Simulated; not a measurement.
# The hydrogen interstitial H_i (8-fold void) in SiO2 (P3_221) at charge −1, part 3 of 3

Wanted: the geometry of H_i (8-fold void) at charge −1 in SiO2 (P3_221), and the states that it brings. We take a cell of 72 host atoms with 1 H put in.

Plane-wave PAW DFT, PBEsol and r2SCAN; relaxation and single points of a defect supercell at fixed charge in a uniform background.

So far. Step 3 (Single point on the relaxed structure): Under PBEsol at the first k-point of a 2×2×2 shifted mesh, the highest filled state is spread over 4 of 73 atoms, and the lowest empty one, 4.37 eV above it, is spread over 64 of 73 atoms. Step 4 (Single point, r2SCAN): Under r2SCAN at one point at (¼, ¼, ¼), the highest filled state is spread over 3 of 73 atoms, and the lowest empty one, 5.08 eV above it, is spread over 63 of 73 atoms.

### 5. A twin run

Level of this step: plane-wave DFT, r2SCAN; single point of a charged defect supercell on the structure relaxed with PBEsol, settings changed; PAW set soft_1.

The same structure is run with another model, to see what that does to the forces and levels; the change is named below.

File qm1.try0/input.yaml:

```yaml
crystal:
  lattice:
    - [9.89647401, 0.0, 0.0]
    - [-4.94823701, 8.5705979, 0.0]
    - [0.0, 0.0, 10.88248217]
  atoms:
    - { symbol: Si, position: [0.00254175, 0.24223668, 0.1656925] }
    - { symbol: Si, position: [0.2654644, 0.26390547, 0.00261891] }
[... 1 atom line left out ...]
    - { symbol: O, position: [0.07566295, 0.38503022, 0.26219496] }
    - { symbol: O, position: [0.3067902, 0.44303737, 0.43327883] }
[... 1 atom line left out ...]
    - { symbol: O, position: [0.22426863, 0.13728746, 0.38142038] }
[... 3 atom lines left out ...]
    - { symbol: Si, position: [0.22203484, 0.25872649, 0.4877733] }
[... 3 atom lines left out ...]
    - { symbol: O, position: [0.14325863, 0.22158785, 0.63192234] }
[... 23 atom lines left out ...]
    - { symbol: Si, position: [0.74098173, 0.00647428, 0.3362906] }
[... 3 atom lines left out ...]
    - { symbol: O, position: [0.71290445, 0.1373708, 0.40035358] }
[... 1 atom line left out ...]
    - { symbol: O, position: [0.87114756, 0.08147412, 0.22864598] }
[... 7 atom lines left out ...]
    - { symbol: O, position: [0.9159393, 0.299593, 0.58065461] }
[... 5 atom lines left out ...]
    - { symbol: O, position: [0.78938813, 0.92170706, 0.44040951] }
[... 13 atom lines left out ...]
    - { symbol: H, position: [1.06093412, 0.21773951, 0.43805467] }
  host:
    repeats: [2, 2, 2]
    atoms:
      - { symbol: Si, position: [0.0, 0.47026278, 0.33333333] }
      - { symbol: Si, position: [0.52973722, 0.52973722, 0.0] }
      # ... 7 more atoms of the perfect host
total_charge: -1
basis:
  ecutwfc: 420
  xc_grid: 2
hamiltonian:
  xc: r2scan
  pseudopotentials: { kind: paw, paw: { folder: soft_1 } }
kpoints:
  mp_grid: { grid: [1, 1, 1], shift: [0.25, 0.25, 0.25] }
scf:
  occupations: { method: fixed }
  mixing: { preconditioner: resta }
  max_iter: 60
output:
  forces: true
  eigenvalues: true
  charged_corrections:
    epsilon: [2.49, 2.49, 2.52]
    static_epsilon: [4.63, 4.63, 4.85]
    defect_position: [1.0, 0.173757, 0.416667]
```

On the command line:

```sh
$ dft run input.yaml --threads 4 --pin off --max-ram 7536MiB --backend cpu --events-out ev --progress --plain --runs-dir out
```

Numbers of over 12 decimals in the logs are rounded to 6 here.

The log of the run:

```text
[...]
Warning: basis.ecutwfc = 420 eV is below the records' recommended 500 eV, and the density's cutoff is lower with it unless basis.ecutrho_ratio is high enough to keep the records' density cutoff: compare with a run at a higher cutoff
[...]
Crystal: 73 atoms, lattice volume = 923.038 Å³
Basis set: ecut = 420 eV, 18049 PW (Γ), exchange–correlation on 144×144×150 points (8 copies of the dense FFT grid, shifted against one another)
Bands: 266, of which v1, the nominal top of the filled ones, is band 193 counted from 1 (192 counted from 0)
Symmetry: 1 space group operations
[...]
k-points: 1
[...]
SCF iter   1: F=—  HF=-42755.609415 eV  |F-HF|=—  |Δ(HF+E_count)|=         —  Δρ=1.24e-1  dr2=1.31e2  dr2_τ=1.54e1  ethr=3.10e-3  ⟨swp⟩=5.0  Hψ=970  notcnv=0  defer=69
[...]
SCF iter   3: F=—  HF=-42729.741305 eV  |F-HF|=—  |Δ(HF+E_count)|=    2.70e0  Δρ=2.11e-2  dr2=2.40e0  dr2_τ=1.58e-1  ethr=2.36e-3  ⟨swp⟩=3.0  Hψ=266  notcnv=0  defer=28
automatic band count: iteration 3 solves 224 bands in place of 266: the levels show a gap, and the empty bands left out lie too high to hold charge; the band table lists the bands solved (type scf.n_extra_bands for more)
SCF iter   4: F=—  HF=-42730.146492 eV  |F-HF|=—  |Δ(HF+E_count)|=   4.05e-1  Δρ=1.88e-3  dr2=2.16e-2  dr2_τ=2.66e-3  ethr=6.22e-4  ⟨swp⟩=4.0  Hψ=460  notcnv=0  defer=29
[...]
SCF iter  10: F=-42730.158670 eV  HF=-42730.158670 eV  |F-HF|=1.21e-8  |Δ(HF+E_count)|=   2.00e-7  Δρ=1.43e-6  dr2=1.86e-8  dr2_τ=1.38e-9  ethr=2.59e-11  ⟨swp⟩=18.0  Hψ=1343  notcnv=0
SCF 1 converged in 10 iterations: F = -42730.158670 eV  dr2 = 1.86e-8
[...]
SCF converged after 10 iterations
Free energy (F): -42730.158670 eV
[...]
Internal energy: -42730.158670 eV  (E = F + TS)
E sigma→0 (E₀):  -42730.158670 eV
Fermi energy:    4.132029 eV
[...]
--- Forces (eV/Å), atoms counted from 1 ---
  atom   1  Si    -0.00436289    -0.01437773    -0.02435656
  atom   2  Si     0.00768162     0.00708016     0.01207726
  [... 1 atom left out ...]
  atom   4  O      0.17132135    -0.05522164    -0.07270011
  [... 2 atoms left out ...]
  atom   7  O      0.10718707    -0.11738138     0.03983495
  [... 3 atoms left out ...]
  atom  11  Si    -0.00321559     0.00025175    -0.06491004
  [... 3 atoms left out ...]
  atom  15  O     -0.25974393     0.06824910    -0.14640579
  [... 23 atoms left out ...]
  atom  39  Si    -0.04534295    -0.01554298    -0.00315655
  [... 3 atoms left out ...]
  atom  43  O      0.15134348     0.00992710     0.06830806
  [... 1 atom left out ...]
  atom  45  O     -0.08684655     0.12595819     0.09056239
  [... 7 atoms left out ...]
  atom  53  O     -0.02407423    -0.15223158     0.05173109
  [... 5 atoms left out ...]
  atom  59  O     -0.08284088    -0.11347490    -0.09370571
  [... 13 atoms left out ...]
  atom  73  H      0.24264727     0.04960099     0.11126344
  max |Σ_I F_I| component: 2.68e-3 eV/Å
[...]
--- Band table (eV) ---
[...]
```

Wall time 30 s (4 threads of Arm Neoverse V1, shared host); peak memory 1.7 GiB.

The change under test: scf.mixing.preconditioner = "resta" and hamiltonian.xc = "r2scan" (was "pbesol"). Keys that steer the run, such as step limits, occupations and the start, can differ too, as the input shows.

With another functional, other potentials or another cell content the total energies don't compare. The largest force component is 0.260 eV/Å, against 0.014 at the end of the first run.

### 6. Summary of results

```yaml
charge: −1
total_moment: none, the run has no spin polarisation
energy_gained_in_the_first_finished_relaxation_of_this_state_as_set_up: 5.69 eV, from the start as set up
largest_displacement_from_the_places_given_at_the_start_pbesol: 0.59 Å
neighbours_of_h73_pbesol: Si 1.53, O 2.22, O 2.26, O 2.34, O 2.49, O 2.51 Å
highest_filled_state_at_the_first_k_point_pbesol_2x2x2_shifted_mesh: spread over 4 of 73 atoms
lowest_empty_state_at_the_first_k_point_pbesol_2x2x2_shifted_mesh: 4.37 eV above it, spread over 64 of 73 atoms
highest_filled_state_at_the_first_k_point_r2scan_one_point_at: spread over 3 of 73 atoms
lowest_empty_state_at_the_first_k_point_r2scan_one_point_at: 5.08 eV above it, spread over 63 of 73 atoms
```

**Reading.** At charge −1 the cell relaxes by 5.69 eV from its start (a figure that depends in part on that start) in its first finished relaxation; after the last one (PBEsol) atoms stand up to 0.59 Å from the places given at the start; at the first k-point (PBEsol, 2×2×2 shifted mesh) the highest filled state is spread over 4 of 73 atoms and the lowest empty one lies 4.37 eV above it. The energy fell by 5.690 eV from the randomly displaced start; against the sites as typed, H73 ends farthest off, by 0.59 Å, once the mean shift is taken out. Keep in mind (PBEsol results): PBEsol makes the gap too small and tends to spread out bound carriers.

[Logs are printed without paths, hosts, clocks, repeated set-up lines and the standing remarks that a program may print on its own settings, such as how far it seeks lower states.]

[Hosts, paths, dates, database ids (printed as entryN), source tags and the programs' standing remarks are cut or masked in the printed files.]

[A defect's name tells the site on which it was built; relaxed atoms can leave that site.]

[For some hosts the program warned that the k-mesh of the response run may be too coarse for force constants and the static dielectric constant; such warnings are not shown here.]
